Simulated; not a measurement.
# Sr4P2O (I4/mmm) as a reference phase

Wanted: Sr4P2O (I4/mmm) at rest, in the settings of the defect cells.

Main program and level: unnamed code; plane-wave PAW DFT, PBEsol; relaxation of a reference phase for chemical potentials; PAW set soft_1.

### 1. Set-up

The structure is tetragonal, space group I4/mmm (No. 139). The conventional cell has a = 4.814 Å, b = 4.814 Å, c = 15.995 Å, α = 90.00°, β = 90.00°, γ = 90.00°. Nearest to Sr lie 1 O at 2.80 Å and 5 P at 3.04 to 3.46 Å. Nearest to Sr lie 2 O at 2.41 Å and 4 P at 3.23 Å. Nearest to P lie 9 Sr at 3.04 to 3.46 Å. Nearest to O lie 6 Sr at 2.41 to 2.80 Å. Farther neighbours and most contacts between anions are not listed.

### 2. Reference phase

Lattice and positions are set free, within the symmetry that the program keeps.

The input, pbesol/input.yaml:

```yaml
crystal:
  lattice:
    - [-2.4071278, 2.4071278, 7.9976889]
    - [2.4071278, -2.4071278, 7.9976889]
    - [2.4071278, 2.4071278, -7.9976889]
  atoms:
    - { symbol: Sr, position: [0.67506155, 0.67506155, 0.0] }
    - { symbol: Sr, position: [0.32493845, 0.32493845, 0.0] }
    - { symbol: Sr, position: [0.5, 0.0, 0.5] }
    - { symbol: Sr, position: [0.0, 0.5, 0.5] }
    - { symbol: P, position: [0.86494352, 0.86494352, 0.0] }
    - { symbol: P, position: [0.13505648, 0.13505648, 0.0] }
    - { symbol: O, position: [0.5, 0.5, 0.0] }
basis:
  ecutwfc: 420
  xc_grid: 2
hamiltonian:
  xc: pbesol
  pseudopotentials: { kind: paw, paw: { folder: soft_1 }, xc_functional: pbe }
kpoints:
  mp_grid: { grid: [8, 8, 8] }
scf:
  occupations: { method: fermi_dirac, width: 0.01 }
  max_iter: 150
output:
  forces: true
  stress: true
relax:
  f_tol: 0.01
  max_steps: 60
  cell: {}
checkpoint:
  write: "../pbesol.run"
  compress: false
  write_wavefunctions: false
  write_every: 100000
```

The run is started by

```sh
$ dft run input.yaml --threads 8 --pin off --max-ram 15073MiB --backend cpu --events-out ev --progress --plain --runs-dir out
```

Numbers of over 12 decimals in the logs are rounded to 6 here.

The program printed:

```text
[... repeated set-up lines and file paths are left out, and long positions are rounded to six places ...]
basis.fft_grid_basis auto: the FFT boxes are laid along the combinations [[1, 0, 1], [0, 1, 1], [0, 0, 1]] of the cell's own vectors, 4.814, 4.814 and 8.692 Å long. The dense box has 36×36×60 points. [...]
Engine: dft, aarch64-unknown-linux-gnu
Pseudopotentials: kind: paw
Pseudopotential: Sr, paw, valence charge 10, recommended cutoff 420 eV (normal), soft_1/Sr.paw
Pseudopotential: P, paw, valence charge 5, recommended cutoff 420 eV (normal), soft_1/P.paw
Pseudopotential: O, paw, valence charge 6, recommended cutoff 420 eV (normal), soft_1/O.paw
Functional definition: PBEsol
  exchange = pbesol_x
  correlation = pbesol_c
Crystal: 7 atoms, lattice volume = 185.363 Å³
Basis set: ecut = 420 eV, 3591 PW (Γ), FFT grids on a1+a3, a2+a3, a3, exchange–correlation on 72×72×120 points (8 copies of the dense FFT grid, shifted against one another)
Bands: 35, of which v1, the nominal top of the filled ones, is band 28 counted from 1 (27 counted from 0)
Symmetry: 16 space group operations
Space group: I4/mmm (ITA 139), of the structure as read, at distance tolerance 5.7e-5 Å
k-points: 59 of 512
Non-local potential: Sr, projectors of the file, l = 0: 3, l = 1: 2, l = 2: 2
Non-local potential: P, projectors of the file, l = 0: 2, l = 1: 2, l = 2: 1
Non-local potential: O, projectors of the file, l = 0: 2, l = 1: 2, l = 2: 1
PAW form: soft (Blöchl's): semilocal exchange-correlation on the pseudo side does not see the compensation charge
PAW frozen core: Sr, regenerated for the run's functional, and the local potential with it (the file was generated under x = pbe(κ = 0.804, μ = 0.219515), c = pbe(β = 0.066725))
PAW frozen core: P, regenerated for the run's functional, and the local potential with it (the file was generated under x = pbe(κ = 0.804, μ = 0.219515), c = pbe(β = 0.066725))
PAW frozen core: O, regenerated for the run's functional, and the local potential with it (the file was generated under x = pbe(κ = 0.804, μ = 0.219515), c = pbe(β = 0.066725))
PAW one-centre angular grid: Sr, 110 points (default); XC on 64 Gauss nodes
PAW one-centre angular grid: P, 110 points (default); XC on 64 Gauss nodes
PAW one-centre angular grid: O, 110 points (default); XC on 64 Gauss nodes
Initial density: superposition of atomic densities (chi_scale 0.1, normalization cell, long waves kept (reshape's long-wave potential 0.24 eV rms))
Initial wavefunctions: pseudopotential atomic-orbital guess
Functional: x = pbesol(κ = 0.804, μ = 0.123457), c = pbesol(β = 0.046)
SCF iter   1: F=—  HF=-16021.097657 eV  |F-HF|=—  |Δ(HF+E_count)|=         —  Δρ=8.73e-2  dr2=1.64e1  ethr=3.10e-3  ⟨swp⟩=14.5  Hψ=14691  notcnv=0
preconditioner: auto → Resta (q_TF=auto, 2.235 Å⁻¹)  ε∞=3.1  [insulator: Δε(μ)=0.054 eV  Ē_g=13.138 eV  σ=0.010 eV  W_gap=0.73  n_scr=32 (ndim 8)  ℏωp=18.8 eV  f_vac=0.000  D(μ)=0.34/eV (n_scr^D=0)  ε∞_Penn≈3.1]
SCF iter   2: F=—  HF=-16018.525121 eV  |F-HF|=—  |Δ(HF+E_count)|=    2.57e0  Δρ=1.55e-2  dr2=9.10e-1  ethr=3.10e-3  ⟨swp⟩=4.4  Hψ=5673  notcnv=0  defer=113
SCF iter   3: F=—  HF=-16018.420954 eV  |F-HF|=—  |Δ(HF+E_count)|=   1.04e-1  Δρ=7.17e-3  dr2=1.73e-1  ethr=1.62e-3  ⟨swp⟩=3.4  Hψ=3381  notcnv=0  defer=114
SCF iter   4: F=—  HF=-16018.410448 eV  |F-HF|=—  |Δ(HF+E_count)|=   1.05e-2  Δρ=1.58e-3  dr2=8.24e-3  ethr=3.10e-4  ⟨swp⟩=3.8  Hψ=3497  notcnv=0  defer=114
SCF iter   5: F=—  HF=-16018.411041 eV  |F-HF|=—  |Δ(HF+E_count)|=   5.93e-4  Δρ=5.33e-4  dr2=8.29e-4  ethr=1.47e-5  ⟨swp⟩=4.4  Hψ=5076  notcnv=0  defer=115
SCF iter   6: F=—  HF=-16018.411079 eV  |F-HF|=—  |Δ(HF+E_count)|=   3.80e-5  Δρ=1.21e-4  dr2=3.50e-5  ethr=1.48e-6  ⟨swp⟩=2.9  Hψ=3627  notcnv=0  defer=115
SCF iter   7: F=—  HF=-16018.411317 eV  |F-HF|=—  |Δ(HF+E_count)|=   2.38e-4  Δρ=2.98e-5  dr2=3.02e-6  ethr=6.26e-8  ⟨swp⟩=2.0  Hψ=2698  notcnv=0  defer=115
SCF iter   8: F=—  HF=-16018.411318 eV  |F-HF|=—  |Δ(HF+E_count)|=   7.41e-7  Δρ=7.51e-6  dr2=2.18e-7  ethr=5.39e-9  ⟨swp⟩=2.0  Hψ=2610  notcnv=0  defer=115
SCF iter   9: F=-16018.411318 eV  HF=-16018.411318 eV  |F-HF|=1.02e-9  |Δ(HF+E_count)|=   7.10e-8  Δρ=2.08e-6  dr2=1.09e-8  ethr=1.79e-10  ⟨swp⟩=6.0  Hψ=8071  notcnv=0
SCF 1 converged in 9 iterations: F = -16018.411318 eV  dr2 = 1.09e-8
  greatest PAW one-centre occupation: 0.987 electrons in one spin orbital (limit 2), on the Sr atom at site 3 (counted from 0), in its partial waves of l = 0
relax step   1: F+E_penalty+E_count = -16018.41131819 eV  Δ(F+E_penalty+E_count) = +0.000e0 eV  max|allowed force component| = 3.528e-2 eV/Å  Δτ_max = 0.0000 Å  P = -1.722 GPa  Ω = 185.363 Å³  (9 SCF iters, dr2 threshold 1.00e-7 eV, accepted)
[... the SCF cycles and remarks between the steps are left out from here to the last step ...]
relax step   2: F+E_penalty+E_count = -16018.43911411 eV  Δ(F+E_penalty+E_count) = -2.780e-2 eV  max|allowed force component| = 4.120e-2 eV/Å  Δτ_max = 0.0051 Å  P = +0.936 GPa  Ω = 176.378 Å³  energy of the carried Pulay correction = +2.581e-3 eV  (6 SCF iters, dr2 threshold 7.00e-7 eV, accepted)
relax step   3: F+E_penalty+E_count = -16018.44675515 eV  Δ(F+E_penalty+E_count) = -7.641e-3 eV  max|allowed force component| = 7.129e-3 eV/Å  Δτ_max = 0.0041 Å  P = -0.049 GPa  Ω = 179.426 Å³  energy of the carried Pulay correction = +1.691e-3 eV  (5 SCF iters, dr2 threshold 7.00e-7 eV, accepted)
relax step   4: F+E_penalty+E_count = -16018.44682698 eV  Δ(F+E_penalty+E_count) = -7.182e-5 eV  max|allowed force component| = 4.504e-3 eV/Å  Δτ_max = 0.0018 Å  P = -0.004 GPa  Ω = 179.286 Å³  energy of the carried Pulay correction = +1.732e-3 eV  (5 SCF iters, dr2 threshold 8.13e-9 eV, accepted)
Basis set: ecut = 420 eV, 3507 PW (Γ), FFT grids on a1+a3, a2+a3, a3, exchange–correlation on 64×64×120 points (8 copies of the dense FFT grid, shifted against one another)
Initial wavefunctions: pseudopotential atomic-orbital guess (no wavefunctions were taken with the density)
iter 1 solved again at ethr=5.13e-7 eV; its pass at ethr=3.10e-3 eV (dr2=2.87e-4 eV) is discarded
SCF iter   1: F=—  HF=-16018.445430 eV  |F-HF|=—  |Δ(HF+E_count)|=         —  Δρ=6.85e-5  dr2=1.16e-6  ethr=5.13e-7  ⟨swp⟩=4.7  Hψ=21997  notcnv=0
SCF iter   2: F=—  HF=-16018.445409 eV  |F-HF|=—  |Δ(HF+E_count)|=   2.12e-5  Δρ=3.25e-5  dr2=4.15e-7  ethr=2.07e-9  ⟨swp⟩=2.8  Hψ=3963  notcnv=0
SCF iter   3: F=—  HF=-16018.445409 eV  |F-HF|=—  |Δ(HF+E_count)|=   3.37e-7  Δρ=1.54e-5  dr2=7.10e-8  ethr=7.42e-10  ⟨swp⟩=2.0  Hψ=3248  notcnv=0
SCF iter   4: F=—  HF=-16018.445410 eV  |F-HF|=—  |Δ(HF+E_count)|=   7.53e-8  Δρ=6.94e-7  dr2=3.34e-10  ethr=1.27e-10  ⟨swp⟩=2.0  Hψ=3268  notcnv=0
SCF iter   5: F=-16018.445410 eV  HF=-16018.445410 eV  |F-HF|=2.18e-11  |Δ(HF+E_count)|=  2.13e-10  Δρ=1.38e-7  dr2=3.55e-11  ethr=1.00e-12  ⟨swp⟩=6.7  Hψ=8931  notcnv=0
SCF 5 converged in 5 iterations: F = -16018.445410 eV  dr2 = 3.55e-11
relax step   5: F+E_penalty+E_count = -16018.44540956 eV  Δ(F+E_penalty+E_count) = +1.417e-3 eV  max|allowed force component| = 4.464e-3 eV/Å  Δτ_max = 0.0000 Å  P = -0.020 GPa  Ω = 179.286 Å³  stress off target by 3.03e-2 GPa  SCF on the basis re-selected at this cell (its energy is not comparable with the rows above)  (5 SCF iters)
basis re-selected at this cell: Δ(F+E_penalty+E_count) = +1.417e-3 eV, ΔP = -0.016 GPa vs the last step (what re-selecting the basis moved, of the pressure what is left beyond the Pulay correction that the steps carried, after the strain that the cell walked [...]
SCF converged after 5 iterations
Free energy (F): -16018.445410 eV
Harris-Foulkes:  -16018.445410 eV  (|F-HF|=2.18e-11)
Internal energy: -16018.445410 eV  (E = F + TS)
E sigma→0 (E₀):  -16018.445410 eV
Fermi energy:    7.930614 eV
--- Per-component energies (eV) ---
  E_band       = -354.975240
  E_kinetic    = 1240.334689
  E_local      = -3533.217590  (includes V_loc(G=0)·N_el)
  E_nonlocal   = 1054.962256
  E_hartree    = 975.932863
  E_xc         = -912.875390
  E_vxc        = -838.188201  (∫ρ·V_xc dr)
  E_paw        = -11803.389684  (= ΣΔE_a)
  E_vpaw       = -230.732781  (= ΣTr[D̂ρ^β])
  E_aug_tail   = 0.000703  (compensation charges beyond the density's cutoff)
  E_ewald      = -3040.858129
  E_core_change = 0.664872  (= ΣΔE_core)
  E_smearing   = -0.000000  (= −TS)
  E_closure    = 0.000000  (closes the sum)
  Σ components = -16018.445410   (vs F -16018.445410, Δ=0.00e0)
--- Forces (eV/Å), atoms counted from 1 ---
  atom   1  Sr    -0.00000000     0.00000000    -0.00282103
  atom   2  Sr    -0.00000000     0.00000000     0.00282103
  atom   3  Sr    -0.00000000     0.00000000     0.00000000
  atom   4  Sr    -0.00000000     0.00000000    -0.00000000
  atom   5  P      0.00000000     0.00000000    -0.00446372
  atom   6  P      0.00000000     0.00000000     0.00446372
  atom   7  O     -0.00000000     0.00000000     0.00000000
  max |Σ_I F_I| component: 2.60e-18 eV/Å
--- Stress (GPa, compression-positive) ---
       -0.015207       0.000000      -0.000000
        0.000000      -0.015207       0.000000
        0.000000       0.000000      -0.030310
  P = ⅓ Tr σ = -0.0202 GPa (-0.202 kbar)
--- Relaxed structure (4 steps of the walk, 4 accepted, 1 SCFs on fresh bases) ---
  F+E_penalty+E_count = -16018.44540956 eV   max|allowed force component| = 4.464e-3 eV/Å   (the final SCF, on the basis selected at the relaxed cell)
  cell:  # Å, volume = 179.2856 Å³
    - [-2.380304, 2.380304, 7.910805]
    - [2.380304, -2.380304, 7.910805]
    - [2.380304, 2.380304, -7.910805]
  atoms:
    - { symbol: Sr, position: [0.675123, 0.675123, 0] }
    - { symbol: Sr, position: [0.324877, 0.324877, 0] }
    - { symbol: Sr, position: [0.5, 0, 0.5] }
    - { symbol: Sr, position: [0, 0.5, 0.5] }
    - { symbol: P, position: [0.865091, 0.865091, 0] }
    - { symbol: P, position: [0.134909, 0.134909, 0] }
    - { symbol: O, position: [0.5, 0.5, 0] }
```

Run time: 9 s. Hardware: 8 threads of Arm Neoverse V2, shared host; peak memory 0.91 GiB.

Step by step:

```csv
step,energy less that of the first step (eV),largest force component (eV/Å),pressure (GPa),volume (Å³)
1,0.0000,0.0353,-1.72,185.36
2,-0.0278,0.0412,0.94,176.38
3,-0.0354,0.0071,-0.05,179.43
4,-0.0355,0.0045,0.00,179.29
5*,-0.0341,0.0045,-0.02,179.29
```

Relaxation steps marked * repeat the geometry before them on a plane-wave basis chosen anew for their cell, so energy and pressure can jump there.

The run keeps the 16 symmetry operations that it works with, so distortions that break them were not tested.

```csv
"conventional cell, symmetrised",before,after,change
a (Å),4.814,4.761,-1.1 %
b (Å),4.814,4.761,-1.1 %
c (Å),15.995,15.822,-1.1 %
volume (Å³/atom),26.48,25.61,-3.3 %
```

Final coordinates:

```xyz
7
Lattice="-2.3803 2.3803 7.9108 2.3803 -2.3803 7.9108 2.3803 2.3803 -7.9108" Properties=species:S:1:pos:R:3 pbc="T T T"
Sr    0.0000    0.0000   10.6815
Sr    0.0000    0.0000    5.1401
Sr    0.0000    2.3803    0.0000
Sr    2.3803    0.0000    0.0000
P     0.0000    0.0000   13.6871
P     0.0000    0.0000    2.1345
O     0.0000    0.0000    7.9108
```

Numbers from this step:

```
energy per atom on the program's zero : -2288.3493 eV
```

The relaxation ends with a largest force component of 0.0045 eV/Å and a pressure of -0.02 GPa.

### 3. What came out

```
formation energy from Sr (fcc), P (black phosphorus) and O (O2 molecule) : -1.592 eV/atom
volume per atom, start and end                                           : 26.48 and 25.61 Å³
cell vectors at the end, lengths                                         : 8.597, 8.597, 8.597 Å
```

The cell shrank by 3.3 % in volume. The energy per atom is on the program's own zero and has a meaning only in differences between runs alike.

[Logs are printed without paths, hosts, clocks, repeated set-up lines and the standing remarks that a program may print on its own settings, such as how far it seeks lower states.]

[Elemental Th, Pa, Ac and Ra were run at their measured lattice, without relaxation.]

[Hosts, paths, dates, database ids (printed as entryN), source tags and the programs' standing remarks are cut or masked in the printed files.]
